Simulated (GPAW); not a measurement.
**Energy-loss spectra of BaTiO3 at finite momentum**

What would EELS show for BaTiO3 at finite q?

Calculated with GPAW 26.7.0; DFT, LDA, plane-wave PAW (GPAW data sets), scalar-relativistic, RPA, finite momentum transfer.

### 1. Set-up

The structure is tetragonal, space group P4/mmm (No. 123). Conventional cell: a = 4.000 Å, b = 4.000 Å, c = 4.018 Å, α = 90.00°, β = 90.00°, γ = 90.00°. Nearest to Ba lie 12 O at 2.83 Å. Nearest to Ti lie 6 O at 2.00 to 2.01 Å. Nearest to O lie 2 Ti at 2.00 Å and 4 Ba at 2.83 Å. Nearest to O lie 2 Ti at 2.01 Å and 4 Ba at 2.83 Å. Farther neighbours and most contacts between anions are not listed.

Structure file:

```
Ba Ti O
1.0
     3.99980    0.00000    0.00000
     0.00000    3.99980    0.00000
     0.00000    0.00000    4.01800
Ba Ti O
1 1 3
Direct
  0.00000 0.00000 0.00000
  0.50000 0.50000 0.50000
  0.00000 0.50000 0.50000
  0.50000 0.00000 0.50000
  0.50000 0.50000 0.00000
```

### 2. Ground state

First the ground state: is it a metal or has it a gap?

This step: DFT, LDA, plane-wave PAW (GPAW data sets), scalar-relativistic, ground state (GPAW 26.7.0).

Contents of gs.py:

```python
from ase import Atoms
from ase.dft.bandgap import bandgap
from gpaw import GPAW, PW, FermiDirac

atoms = Atoms(['Ba', 'Ti', 'O', 'O', 'O'],
              cell=[[3.999800000000, 0.000000000000, 0.000000000000],
                    [0.000000000000, 3.999800000000, 0.000000000000],
                    [0.000000000000, 0.000000000000, 4.018000000000]],
              scaled_positions=[[0.000000000000, 0.000000000000, 0.000000000000],
                                [0.500000000000, 0.500000000000, 0.500000000000],
                                [0.000000000000, 0.500000000000, 0.500000000000],
                                [0.500000000000, 0.000000000000, 0.500000000000],
                                [0.500000000000, 0.500000000000, 0.000000000000]],
              pbc=[True, True, True])
atoms.calc = GPAW(mode=PW(500), xc='LDA', kpts={'size': (6, 6, 6), 'gamma': True},
                  occupations=FermiDirac(0.05), maxiter=150, txt='gs.txt')
print('energy (eV)', atoms.get_potential_energy())
print('Fermi level (eV)', atoms.calc.get_fermi_level())
print('valence electrons', atoms.calc.get_number_of_electrons())
print('gap (eV)', bandgap(atoms.calc, output=None)[0])
print('direct gap (eV)', bandgap(atoms.calc, direct=True, output=None)[0])
atoms.calc.write('gs.gpw')
```

The run is started by

```console
$ OMP_NUM_THREADS=1 python gs.py
```

Numbers of over 12 decimals in the logs are rounded to 6 here.

What it wrote:

```text
__  _  _
 | _ |_)|_||  |
 |__||  | ||/\| - 26.7.0

Versions:
  Python: 3.12.14
  ASE:    3.29.0
  Numpy:  2.5.5
  Scipy:  1.18.1
  Libxc:  7.0.0

Input parameters:
  mode=PW(ecut=500.0),
  kpts=MonkhorstPack(size=(6, 6, 6), gamma=True),
  maxiter=150,
  occupations=Occupations(name='fermi-dirac', width=0.05, fixmagmom=False),
  xc=XC(name='LDA')

Diagonalizing LCAO Hamiltonian
Converting LCAO to pw mode
   .---------.
[...]
|         26 |        12.224 |     0.000 |
|         27 |        14.437 |     0.000 |

Gap: 1.683 eV
Transition (v -> c):
  (s=0, k=39, n=19, [0.50, 0.50, 0.50]) -> (s=0, k=0, n=20, [0.00, 0.00, 0.00])
Direct/indirect transitions are different
Direct gap: 1.821 eV
Transition at: (s=0, k=0, n=19, [0.00, 0.00, 0.00])

--- standard output ---
energy (eV) -42.397426
Fermi level (eV) 8.131194
valence electrons 40.0
gap (eV) 1.682705
direct gap (eV) 1.820933
[key lines of the parts left out:]
Converged in 11 steps
Free energy:     -42.397426
dipole moment: (-35.365390, -35.365390, -35.526718)  # |e|*Ang
```

Wall time 40 s (1 thread of Arm Neoverse V1, shared host); peak memory 0.18 GiB.

This step gave:

* energy: -42.40 eV
* Fermi energy: 8.131 eV
* gap on the k-mesh: 1.683 eV
* direct gap on the mesh: 1.821 eV
* electrons: 40

There is a gap, 1.68 eV on this mesh (points off the mesh can give less).

### 3. Bands for the response

At the fixed density, many empty bands are solved on the mesh of the response, since the spectrum sums over them.

This step: DFT, LDA, plane-wave PAW (GPAW data sets), scalar-relativistic, bands at fixed density (GPAW 26.7.0).

Contents of nscf.py:

```python
from ase.dft.bandgap import bandgap
from gpaw import GPAW, FermiDirac

calc = GPAW('gs.gpw').fixed_density(kpts={'size': (8, 8, 8), 'gamma': True}, nbands=49, convergence={'bands': 43},
                                    occupations=FermiDirac(0.001), txt='nscf.txt')
print('gap (eV)', bandgap(calc, output=None)[0])
print('direct gap (eV)', bandgap(calc, direct=True, output=None)[0])
print('top band over the Fermi level (eV)', min(calc.get_eigenvalues(kpt=k)[42] for k in range(len(calc.get_ibz_k_points()))) - calc.get_fermi_level())
calc.write('full.gpw', mode='all')
```

The run is started by

```console
$ OMP_NUM_THREADS=1 python nscf.py
```

What it wrote:

```text
Diagonalizing LCAO Hamiltonian
Converting LCAO to pw mode
convergence criteria:
- Maximum integral of absolute [eigenst]ate change: 4e-08 eV^2 / valence electron
maximum number of iterations: 150

SCF iterations
|iter     |      energy | eigst |  dens |
|iter:   1||             | +3.01 |       |
|iter:   2||             | +1.83 |       |
|iter:   3||             | +0.83 |       |
[...]
|iter:   9||             | -6.31 |       |
|iter:  10||             | -7.35 |       |
|iter:  11||             | -7.98c|       |
SCF steps: 11
  __  _  _
 | _ |_)|_||  |
 |__||  | ||/\| - 26.7.0

Versions:
  Python: 3.12.14
  ASE:    3.29.0
  Numpy:  2.5.5
  Scipy:  1.18.1
  Libxc:  7.0.0

Input parameters:
  mode=PW(ecut=500.0),
  convergence={'bands': 43},
  gpts=array([21, 21, 21]),
  kpts=MonkhorstPack(size=(8, 8, 8), gamma=True),
  maxiter=150,
  nbands=49,
  occupations=Occupations(name='fermi-dirac', width=0.001, fixmagmom=False),
  parallel={},
  xc=XC(name='LDA')

--- standard output ---
gap (eV) 1.682705
direct gap (eV) 1.820933
top band over the Fermi level (eV) 19.936574
```

Run time: 2 min. Hardware: 1 thread; peak memory 0.29 GiB.

### 4. Loss at finite momentum

At finite momentum transfer the loss function −Im 1/ε shows plasmons and single-particle transitions.

This step: DFT, LDA, plane-wave PAW (GPAW data sets), scalar-relativistic, RPA, finite momentum transfer (GPAW 26.7.0).

Contents of eels.py:

```python
import numpy as np
from gpaw.response.df import DielectricFunction

df = DielectricFunction('full.gpw', frequencies={'type': 'nonlinear', 'domega0': 0.03, 'omega2': 8},
                        ecut=30,
                        eta=0.15,
                        nbands=43,
                        txt='df.txt')
for i, q_c in enumerate([[0.0000000000, 0.0000000000, 0.1250000000], [0.0000000000, 0.0000000000, 0.2500000000], [0.0000000000, 0.0000000000, 0.5000000000]]):
    df.get_eels_spectrum(xc='RPA', q_c=np.array(q_c), filename=f'eels_{i}.csv')
```

The run is started by

```console
$ OMP_NUM_THREADS=1 python eels.py
```

What it wrote:

```text
Using integrator: PointIntegrator
NonLinearFrequencyDescriptor(from 0.000 to 79.533 eV, 519 points)
Nonperiodic BCs:  [False False False]
Using integrator: PointIntegrator
NonLinearFrequencyDescriptor(from 0.000 to 79.533 eV, 519 points)
Nonperiodic BCs:  [False False False]

Calculating chi0 body with:
    Ground state adapter containing:
    Number of spins: 1
    Number of kpoints: 512
    Number of irreducible kpoints: 75
    Number of completely occupied states: 20
    Number of partially occupied states: 20

    Linear response parametrization:
    q_c: [0.0, 0.0, 0.125]
    Number of frequency points: 519
    Planewave cutoff: 30.0
    Number of bands: 43
    Number of planewaves: 23
    Broadening (eta): 0.15

Integrating chi0 body.

Symmetries of q_c:
    Direct symmetries (Uq -> q): 8
    Indirect symmetries (TUq -> q): 0
In total 8 allowed symmetries.

120 groups of equivalent kpoints. 76.5625% reduction.

Integral kind: spectral function
```

The job ended after 37 s (1 thread; peak memory 0.3 GiB).

Numbers from this step:

| Item | Value |
| --- | --- |
| centre of weight of the strongest loss peak in the window | 13.04 eV |

The momentum lies along (0.00, 0.00, 1.00); shown as far as the bands summed reach, 20 eV. Table of loss function −Im 1/ε(q,E) by energy loss; read off at these points:

| energy loss (eV) | q = 0.20 Å⁻¹ | q = 0.39 Å⁻¹ | q = 0.78 Å⁻¹ |
| --- | --- | --- | --- |
| 0.00 | 0 | 0 | 0 |
| 0.50 | 9.5e-4 | 8.4e-4 | 6.5e-4 |
| 1.00 | 0.00208 | 0.00181 | 0.00136 |
| 1.50 | 0.00389 | 0.00313 | 0.00225 |
| 2.00 | 0.0111 | 0.00600 | 0.00356 |
| 2.50 | 0.0256 | 0.0159 | 0.00621 |
| 3.00 | 0.0422 | 0.0349 | 0.0166 |
| 3.50 | 0.0643 | 0.0636 | 0.0524 |
| 4.00 | 0.102 | 0.128 | 0.104 |
| 4.50 | 0.153 | 0.160 | 0.113 |
| 5.00 | 0.185 | 0.164 | 0.151 |
| 5.27 | 0.194 | 0.173 | 0.125 |
| 5.50 | 0.182 | 0.163 | 0.127 |
| 6.00 | 0.122 | 0.121 | 0.108 |
| 6.50 | 0.115 | 0.0768 | 0.0829 |
| 7.00 | 0.144 | 0.0795 | 0.0848 |
| 7.50 | 0.174 | 0.117 | 0.0828 |
| 8.00 | 0.144 | 0.136 | 0.0874 |
| 8.50 | 0.187 | 0.154 | 0.0951 |
| 9.00 | 0.209 | 0.178 | 0.111 |
| 9.50 | 0.224 | 0.211 | 0.150 |
| 10.00 | 0.248 | 0.241 | 0.176 |
| 10.50 | 0.281 | 0.284 | 0.259 |
| 11.00 | 0.352 | 0.341 | 0.319 |
| 11.50 | 0.363 | 0.351 | 0.298 |
| 12.00 | 0.514 | 0.517 | 0.437 |
| 12.50 | 0.738 | 0.816 | 0.810 |
| 13.00 | 0.922 | 0.936 | 0.892 |
| 13.08 | 0.949 | 0.914 | 0.861 |
| 13.50 | 0.746 | 0.840 | 0.791 |
| 14.00 | 0.581 | 0.522 | 0.470 |
| 14.50 | 0.413 | 0.396 | 0.329 |
| 15.00 | 0.422 | 0.379 | 0.261 |
| 15.50 | 0.425 | 0.433 | 0.309 |
| 16.00 | 0.395 | 0.421 | 0.352 |
| 16.50 | 0.368 | 0.379 | 0.329 |
| 17.00 | 0.371 | 0.325 | 0.259 |
| 17.50 | 0.340 | 0.331 | 0.245 |
| 18.00 | 0.369 | 0.378 | 0.307 |
| 18.50 | 0.388 | 0.449 | 0.386 |
| 18.74 | 0.394 | 0.462 | 0.421 |
| 19.00 | 0.369 | 0.417 | 0.386 |
| 19.50 | 0.384 | 0.397 | 0.359 |

The loss function −Im 1/ε(q,E) (q = 0.20 Å⁻¹) has its highest peak at 13.1 eV.

### 5. Summary of results

```json
{
 "centre of weight of the strongest loss peak in the window (loss at finite momentum, q = 0.20 per Å)": "13.0 eV"
}
```

What this shows: At q = 0.20 Å⁻¹ the loss function has distinct maxima near 5.3 eV, 13.1 eV and 15.4 eV. Loss at finite momentum: the centre of weight of the main loss peak, taken over the points above half height, moves from 13.0 eV at q = 0.20 Å⁻¹ to 13.0 eV at 0.78 Å⁻¹. Heights and fine structure depend on the k-mesh and the broadening typed. Spin-orbit coupling is left out although heavy atoms are present. The window ends at 20 eV, and stronger loss can lie above it. Excitons are missing, and the LDA gap sets the onset of loss too low as a rule.

[Machine, clock and banner lines and Python warnings are left out of the logs.]

[Logs are printed without paths, hosts, clocks, repeated set-up lines and the standing remarks that a program may print on its own settings, such as how far it seeks lower states.]

[Hosts, paths, dates, database ids (printed as entryN), source tags and the programs' standing remarks are cut or masked in the printed files.]
